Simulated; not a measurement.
# Magnetic state of Sc3FeC4 from several starts

Wanted: the moments of Sc3FeC4 and the energy of each order that was tried.

Program: an electronic-structure code. Level of theory: PBE; plane-wave spin-polarised DFT, collinear, default PAW files, self-consistent single point. Results are calculated unless marked as measured.

## 1. Set-up

The structure is orthorhombic, space group Immm (No. 71). The conventional cell has a = 3.369 Å, b = 4.382 Å, c = 12.096 Å, α = 90.00°, β = 90.00°, γ = 90.00°. Nearest to Sc lie 8 C at 2.38 Å. Nearest to Sc lie 6 C at 2.36 Å. Fe has 4 C at 2.11 Å nearest. C has 1 C at 1.45 Å and 1 Fe at 2.11 Å and 5 Sc at 2.36 to 2.38 Å nearest. Farther neighbours are not listed.

## 2. Run 1 (ferro +)

A self-consistent run from these starting moments shows which magnetic state they lead to.

All moments start parallel, the simplest order.

File input.yaml:

```yaml
crystal:
  lattice:
    - [-1.68445, 2.1909, 6.04795]
    - [1.68445, -2.1909, 6.04795]
    - [1.68445, 2.1909, -6.04795]
  atoms:
    - { symbol: Sc, position: [0.5, 0.0, 0.5] }
    - { symbol: Sc, position: [0.81111, 0.81111, 0.0] }
    - { symbol: Sc, position: [0.18889, 0.18889, 0.0] }
    - { symbol: Fe, position: [0.0, 0.5, 0.5], spin: 2.8 }
    - { symbol: C, position: [0.4598, 0.6252, 0.8346] }
    - { symbol: C, position: [0.7906, 0.6252, 0.1654] }
    - { symbol: C, position: [0.5402, 0.3748, 0.1654] }
    - { symbol: C, position: [0.2094, 0.3748, 0.8346] }
magnetization:
  spin_polarized: true
kpoints:
  mp_grid: { grid: [14, 14, 14] }
hamiltonian:
  xc: pbe
scf:
  occupations: { method: fermi_dirac, width: 0.05 }
  lower_state_search: "off"
checkpoint:
  write: ground.run
  compress: false
  write_wavefunctions: false
  write_every: 100000
```

The run is started by

```
$ dft run input.yaml --threads 4 --pin off --max-ram 8192MiB --backend cpu --events-out ev --progress --plain --runs-dir out
```

Numbers of over 12 decimals in the logs are rounded to 6 here.

What it wrote:

```text
basis.fft_grid_basis auto: the FFT boxes are laid along the combinations [[1, 0, 1], [0, 1, 1], [0, 0, 1]] of the cell's own vectors, 4.382, 3.369 and 6.649 Å long. The dense box has 30×24×45 points. Along the cell's own vectors, as sized, it would have 45×45×45, 2.81 times as many. Of the 8 symmetry operations that the crystal satisfies within crystal.symmetry.tolerance (time reversal apart; of a slab, those that ke [...]
Engine: dft, x86_64-unknown-linux-gnu
Pseudopotentials: kind: paw
Pseudopotential: Sc, paw, valence charge 11, recommended cutoff 420 eV (normal), Sc.paw
Pseudopotential: Fe, paw, valence charge 16, recommended cutoff 420 eV (normal), Fe.paw
Pseudopotential: C, paw, valence charge 4, recommended cutoff 420 eV (normal), C.paw
Functional definition: PBE
  parameter kappa = 0.804
  parameter beta = 0.066725
  exchange = pbe_x(kappa = kappa, mu = beta*pi^2/3)
  correlation = pbe_c(beta = beta)
Crystal: 8 atoms, lattice volume = 89.279 Å³
Basis set: ecut = 420 eV, 1779 PW (Γ), FFT grids on a1+a3, a2+a3, a3
Bands: 42, of which v1, the nominal top of the filled ones, is band 33 counted from 1 (32 counted from 0)
Symmetry: 8 space group operations
Space group: Immm (ITA 71), of the structure as read, at distance tolerance 4.5e-5 Å
Magnetic group: BNS 71.533 (UNI 631), of the structure as read, at distance tolerance 4.5e-5 Å
k-points: 428 of 2744
Non-local potential: Sc, projectors of the file, l = 0: 3, l = 1: 2, l = 2: 3, l = 3: 1
Non-local potential: Fe, projectors of the file, l = 0: 3, l = 1: 2, l = 2: 3, l = 3: 1
Non-local potential: C, projectors of the file, l = 0: 2, l = 1: 2, l = 2: 1
PAW form: soft (Blöchl's): semilocal exchange-correlation on the pseudo side does not see the compensation charge
PAW one-centre angular grid: Sc, 590 points (default); XC on 64 Gauss nodes
PAW one-centre angular grid: Fe, 590 points (default); XC on 64 Gauss nodes
PAW one-centre angular grid: C, 110 points (default); XC on 64 Gauss nodes
Initial density: superposition of atomic densities (chi_scale 0.1, normalization cell, long waves kept (reshape's long-wave potential 0.06 eV rms))
Starting moments: Σ|m| = 2.8 μB on 1 of 8 sites
Initial wavefunctions: pseudopotential atomic-orbital guess
Functional: x = pbe(κ = 0.804, μ = 0.219515), c = pbe(β = 0.066725)
SCF iter   1: F=—  HF=-11897.160220 eV  |F-HF|=—  |Δ(HF+E_count)|=         —  Δρ=1.00e-1 (↑1.00e-1 ↓6.75e-2)  dr2=2.75e1  dr2_m=3.74e-1  M=2.059 μB ∫|m|=2.629 μB  β_m=0.30  ethr=3.10e-3  ⟨swp⟩=4.8  Hψ=117383  notcnv=0  defer=4
preconditioner: auto → Kerker (q_TF=auto, 2.588 Å⁻¹)  [metal: Δε(μ)=0.003 eV  Ē_g=7.810 eV  σ=0.050 eV  W_gap=0.01  n_scr=32 (ndim 8)  ℏωp=22.6 eV  f_vac=0.000  D(μ)=3.45/eV (n_scr^D=32)]
spin=Collinear: Kerker preconditioning applied to the charge; magnetization (m = ρ↑ − ρ↓) channel mixes plain (no charge-response kernel on spin).
SCF iter   2: F=—  HF=-11897.226588 eV  |F-HF|=—  |Δ(HF+E_count)|=   6.64e-2  Δρ=1.56e-1 (↑3.56e-2 ↓1.56e-1)  dr2=3.42e1  dr2_m=3.40e0  M=0.621 μB ∫|m|=1.219 μB  β_m=0.30  ethr=3.10e-3  ⟨swp⟩=3.9  Hψ=91672  notcnv=0  defer=1878
SCF iter   3: F=—  HF=-11895.424314 eV  |F-HF|=—  |Δ(HF+E_count)|=    1.80e0  Δρ=3.67e-2 (↑3.67e-2 ↓1.88e-2)  dr2=2.07e0  dr2_m=2.08e-1  M=1.317 μB ∫|m|=1.990 μB  β_m=0.30  ethr=3.10e-3  ⟨swp⟩=3.0  Hψ=80614  notcnv=0  defer=1945
SCF iter   4: F=—  HF=-11895.193622 eV  |F-HF|=—  |Δ(HF+E_count)|=   2.31e-1  Δρ=3.26e-2 (↑1.28e-2 ↓3.26e-2)  dr2=8.31e-1  dr2_m=3.63e-1  M=1.052 μB ∫|m|=1.732 μB  β_m=0.30  ethr=3.10e-3  ⟨swp⟩=2.2  Hψ=59164  notcnv=0  defer=1822
SCF iter   5: F=—  HF=-11895.181846 eV  |F-HF|=—  |Δ(HF+E_count)|=   1.18e-2  Δρ=1.75e-2 (↑1.75e-2 ↓9.91e-3)  dr2=8.42e-2  dr2_m=1.44e-1  M=1.125 μB ∫|m|=1.772 μB  β_m=1.00  ethr=1.28e-3  ⟨swp⟩=2.0  Hψ=42635  notcnv=0  defer=1864
SCF iter   6: F=—  HF=-11895.190814 eV  |F-HF|=—  |Δ(HF+E_count)|=   8.97e-3  Δρ=7.27e-3 (↑2.98e-3 ↓7.27e-3)  dr2=4.70e-2  dr2_m=1.81e-2  M=1.009 μB ∫|m|=1.668 μB  β_m=0.30  ethr=1.29e-4  ⟨swp⟩=2.1  Hψ=65541  notcnv=0  defer=1876
SCF iter   7: F=—  HF=-11895.202907 eV  |F-HF|=—  |Δ(HF+E_count)|=   1.21e-2  Δρ=6.82e-3 (↑6.82e-3 ↓1.92e-3)  dr2=2.57e-2  dr2_m=1.38e-2  M=1.012 μB ∫|m|=1.646 μB  β_m=0.30  ethr=7.24e-5  ⟨swp⟩=2.0  Hψ=44003  notcnv=0  defer=1864
Mixer restart at iter 7: flushing history
spin-set hold released at iteration 7 (site moments contracting): the magnetisation degrees of freedom join the quasi-Newton model from the next iteration; the mixer history was flushed
SCF iter   8: F=—  HF=-11895.214780 eV  |F-HF|=—  |Δ(HF+E_count)|=   1.19e-2  Δρ=1.07e-2 (↑2.77e-3 ↓1.07e-2)  dr2=7.94e-2  dr2_m=3.59e-2  M=0.930 μB ∫|m|=1.548 μB  β_m=0.61  ethr=3.95e-5  ⟨swp⟩=2.0  Hψ=57837  notcnv=0  defer=1860
SCF iter   9: F=—  HF=-11895.259097 eV  |F-HF|=—  |Δ(HF+E_count)|=   4.43e-2  Δρ=1.60e-2 (↑1.60e-2 ↓1.03e-2)  dr2=6.54e-1  dr2_m=7.07e-3  M=0.983 μB ∫|m|=1.552 μB  β_m=0.05  ethr=3.95e-5  ⟨swp⟩=2.7  Hψ=72271  notcnv=0  defer=1859  recentre
[...]
SCF iter  12: F=—  HF=-11895.250506 eV  |F-HF|=—  |Δ(HF+E_count)|=   1.66e-2  Δρ=1.75e-3 (↑1.75e-3 ↓7.35e-4)  dr2=2.11e-3  dr2_m=9.14e-4  M=0.675 μB ∫|m|=1.029 μB  β_m=0.64  ethr=1.81e-6  ⟨swp⟩=3.0  Hψ=75322  notcnv=0  defer=1857
SCF iter  13: F=—  HF=-11895.251449 eV  |F-HF|=—  |Δ(HF+E_count)|=   9.44e-4  Δρ=5.30e-4 (↑2.63e-4 ↓5.30e-4)  dr2=9.71e-5  dr2_m=9.14e-5  M=0.626 μB ∫|m|=0.923 μB  β_m=0.82  ethr=1.81e-6  ⟨swp⟩=2.1  Hψ=60355  notcnv=0  defer=1849
SCF iter  14: F=—  HF=-11895.251583 eV  |F-HF|=—  |Δ(HF+E_count)|=   1.33e-4  Δρ=3.20e-4 (↑3.20e-4 ↓1.79e-4)  dr2=2.32e-4  dr2_m=8.47e-6  M=0.624 μB ∫|m|=0.907 μB  β_m=0.82  ethr=1.49e-7  ⟨swp⟩=2.2  Hψ=62529  notcnv=0  defer=1841
SCF iter  15: F=—  HF=-11895.251585 eV  |F-HF|=—  |Δ(HF+E_count)|=   2.29e-6  Δρ=6.61e-5 (↑2.78e-5 ↓6.61e-5)  dr2=9.06e-6  dr2_m=1.02e-6  M=0.618 μB ∫|m|=0.894 μB  β_m=0.86  ethr=1.49e-7  ⟨swp⟩=2.0  Hψ=45825  notcnv=0  defer=1840
SCF iter  16: F=—  HF=-11895.251585 eV  |F-HF|=—  |Δ(HF+E_count)|=   2.70e-7  Δρ=4.92e-5 (↑2.14e-5 ↓4.92e-5)  dr2=5.90e-6  dr2_m=2.04e-7  M=0.618 μB ∫|m|=0.894 μB  β_m=0.85  ethr=1.39e-8  ⟨swp⟩=2.1  Hψ=41195  notcnv=0  defer=1840
iter 17 did not close the SCF: its close was put off for a magnetic moment that had not settled (scf_convergence_deferred on its scf_iter line)
SCF iter  17: F=-11895.251585 eV  HF=-11895.251585 eV  |F-HF|=6.25e-8  |Δ(HF+E_count)|=   2.07e-7  Δρ=6.68e-6 (↑4.10e-6 ↓6.68e-6)  dr2=9.60e-8  dr2_m=1.45e-8  M=0.618 μB ∫|m|=0.894 μB  β_m=0.93  ethr=1.54e-10  ⟨swp⟩=2.0  Hψ=94497  notcnv=0
iter 18 met the thresholds in force, and the SCF goes on: an eigenvalue changes by 1.78 meV, over its tolerance of 0.50 meV (output.eigenvalues, Limitations)
SCF iter  18: F=-11895.251585 eV  HF=-11895.251585 eV  |F-HF|=7.65e-8  |Δ(HF+E_count)|=   1.14e-8  Δρ=5.26e-6 (↑4.18e-6 ↓5.26e-6)  dr2=7.71e-8  dr2_m=6.19e-10  M=0.618 μB ∫|m|=0.895 μB  β_m=0.91  ethr=1.48e-10  ⟨swp⟩=1.0  Hψ=84896  notcnv=0
SCF iter  19: F=-11895.251585 eV  HF=-11895.251585 eV  |F-HF|=1.83e-8  |Δ(HF+E_count)|=   3.17e-9  Δρ=2.68e-6 (↑1.36e-6 ↓2.68e-6)  dr2=1.99e-8  dr2_m=4.59e-10  M=0.618 μB ∫|m|=0.895 μB  ethr=1.19e-10  ⟨swp⟩=1.0  Hψ=77589  notcnv=0
SCF 1 converged in 19 iterations: F = -11895.251585 eV  dr2 = 1.99e-8
  greatest PAW one-centre occupation: 1.000 electrons in one spin orbital (limit 2), on the Fe atom at site 3 (counted from 0), in its partial waves of l = 0
SCF converged after 19 iterations
an eigenvalue changed by more than its tolerance at an iteration that met the thresholds in force, so the SCF went on 1 time: the last check found none over its tolerance
Magnetization: 0.6184 μB (32.8092 up, 32.1908 down)
Absolute magnetization: 0.8960 μB (∫|ρ↑−ρ↓|, with the PAW one-centre terms)
Spin contamination: 0.0499 ħ² per cell (⟨S²⟩ above its minimum at these occupations)
Per-site moments (μB) at R_I (Å): [(-0.016860, 0.981027), (-0.015331, 0.974449), (-0.015331, 0.974449), (0.680506, 0.869487), (-0.000422969, 0.597918519), (-0.000422969, 0.597918519), (-0.000422969, 0.597919), (-0.000422969, 0.597919)]
Free energy (F): -11895.251585 eV
Harris-Foulkes:  -11895.251585 eV  (|F-HF|=1.83e-8)
Internal energy: -11895.229561 eV  (E = F + TS)
E sigma→0 (E₀):  -11895.240573 eV
Entropy (-TS):   -0.022024 eV (-2.753 meV/atom)
Fermi energy:    13.428272 eV
--- Per-component energies (eV) ---
  E_band       = -560.804066
  E_kinetic    = 1500.468780
  E_local      = -5236.817324  (includes V_loc(G=0)·N_el)
  E_nonlocal   = 565.278771
  E_hartree    = 2031.695229
  E_xc         = -629.983684
  E_vxc        = -786.924893  (∫ρ·V_xc dr)
  E_paw        = -4624.660090  (= ΣΔE_a)
  E_vpaw       = -666.209360  (= ΣTr[D̂ρ^β])
  E_aug_tail   = 0.000999  (compensation charges beyond the density's cutoff)
  E_ewald      = -5501.212242
  E_smearing   = -0.022024  (= −TS)
  E_closure    = 0.000000  (closes the sum)
  Σ components = -11895.251585   (vs F -11895.251585, Δ=0.00e0)
```

It took 71 s on 4 threads of AMD EPYC 7B13 (Zen 3), shared host; peak memory 2.1 GiB.

Site moment by atom:

| atom | site moment (μB) |
| --- | --- |
| Sc1 | -0.017 |
| Sc2 | -0.015 |
| Sc3 | -0.015 |
| Fe4 | 0.681 |
| C5 | 0.000 |
| C6 | 0.000 |
| C7 | 0.000 |
| C8 | 0.000 |

The run ends ferromagnetic, with moments up to 0.681 μB.

## 3. Run 2 (antiferro q=(0,1/2,0) +−)

Wavevectors q are in fractions of the reciprocal vectors of the first cell as typed.

Now an order with opposed moments, at the same cutoff and smearing.

The cell is doubled to 16 atoms to hold this order.

File input.yaml:

```yaml
crystal:
  lattice:
    - [-1.68445, 2.1909, 6.04795]
    - [3.3689, -4.3818, 12.0959]
    - [1.68445, 2.1909, -6.04795]
  atoms:
    - { symbol: Sc, position: [0.5, 0.0, 0.5] }
    - { symbol: Sc, position: [0.5, 0.5, 0.5] }
    - { symbol: Sc, position: [0.81111, 0.405555, 0.0] }
    - { symbol: Sc, position: [0.81111, 0.905555, 0.0] }
    - { symbol: Sc, position: [0.18889, 0.094445, 0.0] }
    - { symbol: Sc, position: [0.18889, 0.594445, 0.0] }
    - { symbol: Fe, position: [0.0, 0.25, 0.5], spin: 2.8 }
    - { symbol: Fe, position: [0.0, 0.75, 0.5], spin: -2.8 }
    - { symbol: C, position: [0.4598, 0.3126, 0.8346] }
    - { symbol: C, position: [0.4598, 0.8126, 0.8346] }
    - { symbol: C, position: [0.7906, 0.3126, 0.1654] }
    - { symbol: C, position: [0.7906, 0.8126, 0.1654] }
    - { symbol: C, position: [0.5402, 0.1874, 0.1654] }
    - { symbol: C, position: [0.5402, 0.6874, 0.1654] }
    - { symbol: C, position: [0.2094, 0.1874, 0.8346] }
    - { symbol: C, position: [0.2094, 0.6874, 0.8346] }
magnetization:
  spin_polarized: true
kpoints:
  mp_grid: { grid: [14, 7, 14] }
hamiltonian:
  xc: pbe
scf:
  occupations: { method: fermi_dirac, width: 0.05 }
  lower_state_search: "off"
checkpoint:
  write: ground.run
  compress: false
  write_wavefunctions: false
  write_every: 100000
```

What it wrote:

```text
[...]
Crystal: 16 atoms, lattice volume = 178.558 Å³
Basis set: ecut = 420 eV, 3521 PW (Γ), FFT grids on a1+a3, a2+2a3, a3
Bands: 84, of which v1, the nominal top of the filled ones, is band 65 counted from 1 (64 counted from 0)
Symmetry: 4 space group operations
[...]
k-points: 372 of 1372
[...]
Starting moments: Σ|m| = 5.6 μB on 2 of 16 sites
Starting magnetic order: antiferromagnet; a translation exchanges its spin sublattices: spin-degenerate at every k-point
[...]
SCF iter   1: F=—  HF=-23794.109331 eV  |F-HF|=—  |Δ(HF+E_count)|=         —  Δρ=9.12e-2 (↑9.12e-2 ↓9.12e-2)  dr2=6.48e1  dr2_m=8.90e-1  M=0.000 μB ∫|m|=5.143 μB  β_m=0.30  ethr=3.10e-3  ⟨swp⟩=4.6  Hψ=100347  notcnv=0  defer=481
[...]
SCF iter  24: F=-23790.447468 eV  HF=-23790.447468 eV  |F-HF|=5.61e-8  |Δ(HF+E_count)|=   2.32e-9  Δρ=2.63e-6 (↑2.63e-6 ↓2.63e-6)  dr2=5.73e-8  dr2_m=1.24e-10  M=0.000 μB ∫|m|=0.000 μB  ethr=1.41e-11  ⟨swp⟩=1.0  Hψ=83958  notcnv=0
WARN: the starting moments were not kept: the SCF closed with an absolute magnetisation of 3.9e-5 μB, where they sum to 5.6 μB in size (2 sites). That is at most 0.1 of that sum. Measured as dr2_m measures the in/out step, that magnetisation stands 4.1e-10 eV from none, at or under the dr2_threshold of 1.0e-7 eV: it is no larger than a step whose dr2_m would equal this threshold. The system may hold no moment; this S [...]
SCF 1 converged in 24 iterations: F = -23790.447468 eV  dr2 = 5.73e-8
[...]
SCF converged after 24 iterations
Magnetization: 0.0000 μB (65.0000 up, 65.0000 down)
Absolute magnetization: 0.0000 μB (∫|ρ↑−ρ↓|, with the PAW one-centre terms)
[...]
Per-site moments (μB) at R_I (Å): [(3.5697428545627864e-17, 0.981027), (-3.5697502179370966e-17, 0.981027), (-5.872750109959231e-7, 0.974449), (5.872750109959234e-7, 0.974449), (-5.872750109963853e-7, 0.974449), (5.872750109963852e-7, 0.974449), (8.545035218517707e-6, 0.869487), (-8.545035218517705e-6, 0.869487), (4.198040733480391e-7, 0.597918519), (-4.19804073348039e-7, 0.597918519), (4.1980407333762944e-7, 0.597918519), (-4.1980407333762897e-7, 0.597918519), (4.1980407337177556e-7, 0.597919), (-4.198040733717758e-7, 0.597919), (4.198040733630243e-7, 0.597919), (-4.198040733630244e-7, 0.597919)]
Free energy (F): -23790.447468 eV
[...]
Internal energy: -23790.387150 eV  (E = F + TS)
E sigma→0 (E₀):  -23790.417309 eV
Entropy (-TS):   -0.060318 eV (-3.770 meV/atom)
Fermi energy:    13.416907 eV
[...]
```

The job ended after 2.9 min (4 threads; peak memory 5.2 GiB; 11 min of CPU time).

The site moment vanishes on all atoms.

The run ends non-magnetic by the rule used here (no moment over 0.15 μB; the largest is 0.000), 3.48 meV an atom above the first run in free energy.

[end of part 1 of 2]

[Logs and program files are shortened in this print: banners, set-up blocks, solver, clock and traceback lines can be left out without a mark of their own.]

[Logs are printed without paths, hosts, clocks, repeated set-up lines and the standing remarks that a program may print on its own settings, such as how far it seeks lower states.]

[Hosts, paths, dates, database ids (printed as entryN), source tags and the programs' standing remarks are cut or masked in the printed files.]

[Where a cell is said to come from a database of computed structures, the database is the Materials Project.]
